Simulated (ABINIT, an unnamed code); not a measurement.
Be3N2 (R3m), treated twice.

Symmetry: R3m, No. 160, trigonal system. Conventional cell: a = 2.840 Å, b = 2.840 Å, c = 14.599 Å, α = 90.00°, β = 90.00°, γ = 120.00°. Nearest to Be lie 3 N at 1.65 Å. Nearest to Be lie 4 N at 1.66 to 1.84 Å. Nearest to Be lie 4 N at 1.68 to 1.78 Å. N has 5 Be at 1.65 to 1.68 Å nearest. Nearest to N lie 6 Be at 1.78 to 1.84 Å. Farther neighbours and most contacts between anions are not listed.

```xyz
5
Lattice="1.4198 0.8197 4.8662 -1.4198 0.8197 4.8662 0.0000 -1.6394 4.8662" Properties=species:S:1:pos:R:3 pbc="T T T"
Be    0.0000    0.0000   12.5403
Be    0.0000    0.0000    4.6379
Be    0.0000    0.0000    1.2965
N     0.0000    0.0000    2.9805
N     0.0000    0.0000   10.3422
```

The cell and positions are those that the Materials Project relaxed with its own functionals (PBE, PBE+U or r2SCAN), kept fixed.

The first (ABINIT, G0W0 on LDA, norm-conserving files, 4×4×4 mesh, 52 bands, screening to 141.5 eV, Godby-Needs plasmon pole) moved the gap on the mesh from 2.73 eV to 4.17 eV.

**Question.** What gap does the second give (unnamed code, G0W0 on LDA, PAW, 4×4×4 mesh, 49 bands, screening to 141.5 eV, contour deformation)?

4.02 eV, that is −0.15 eV from the first. The starting gaps already differ by −0.03 eV, and the corrections by −0.11 eV.

In the G0W0 run levels were corrected at 2 k points alone, so a gap called «on the mesh» is the least over those, and an edge elsewhere would be missed.

Measured cost of this study's runs, whether or not they are used above (LDA, Be3N2, 5 atoms), on shared hosts:

| program | run | k-mesh | cutoff | bands | empty bands | screening cutoff | frequencies | hardware | wall time |
| --- | --- | --- | --- | --- | --- | --- | --- | --- | --- |
| unnamed code | G0W0 | 4×4×4 | 420 eV | – | 41 | 141.5 eV | contour deformation | 4 threads of Arm Neoverse V2 | 3.1 s |

Each time is that of one step. Some steps read the files of earlier runs, which need not all be listed here.

[Paths, hosts, dates, memory and timing lines, banners, echoed tables and standing remarks are left out of the program output.]

[Logs are printed without paths, hosts, clocks, repeated set-up lines and the standing remarks that a program may print on its own settings, such as how far it seeks lower states.]

[Runs of the session that timed out or met a known fault of the program may be left out.]

[Hosts, paths, dates, database ids (printed as entryN), source tags and the programs' standing remarks are cut or masked in the printed files.]

[G0W0 gaps are taken among the corrected bands and points alone; a level outside them can change the order at an edge.]

[Where the unnamed code stands beside ABINIT at settings called matched, ABINIT's density can come from a denser mesh and the files from another edition; pairs whose starting gaps differed by over 0.03 eV were left out, so agreement reads better than it is.]
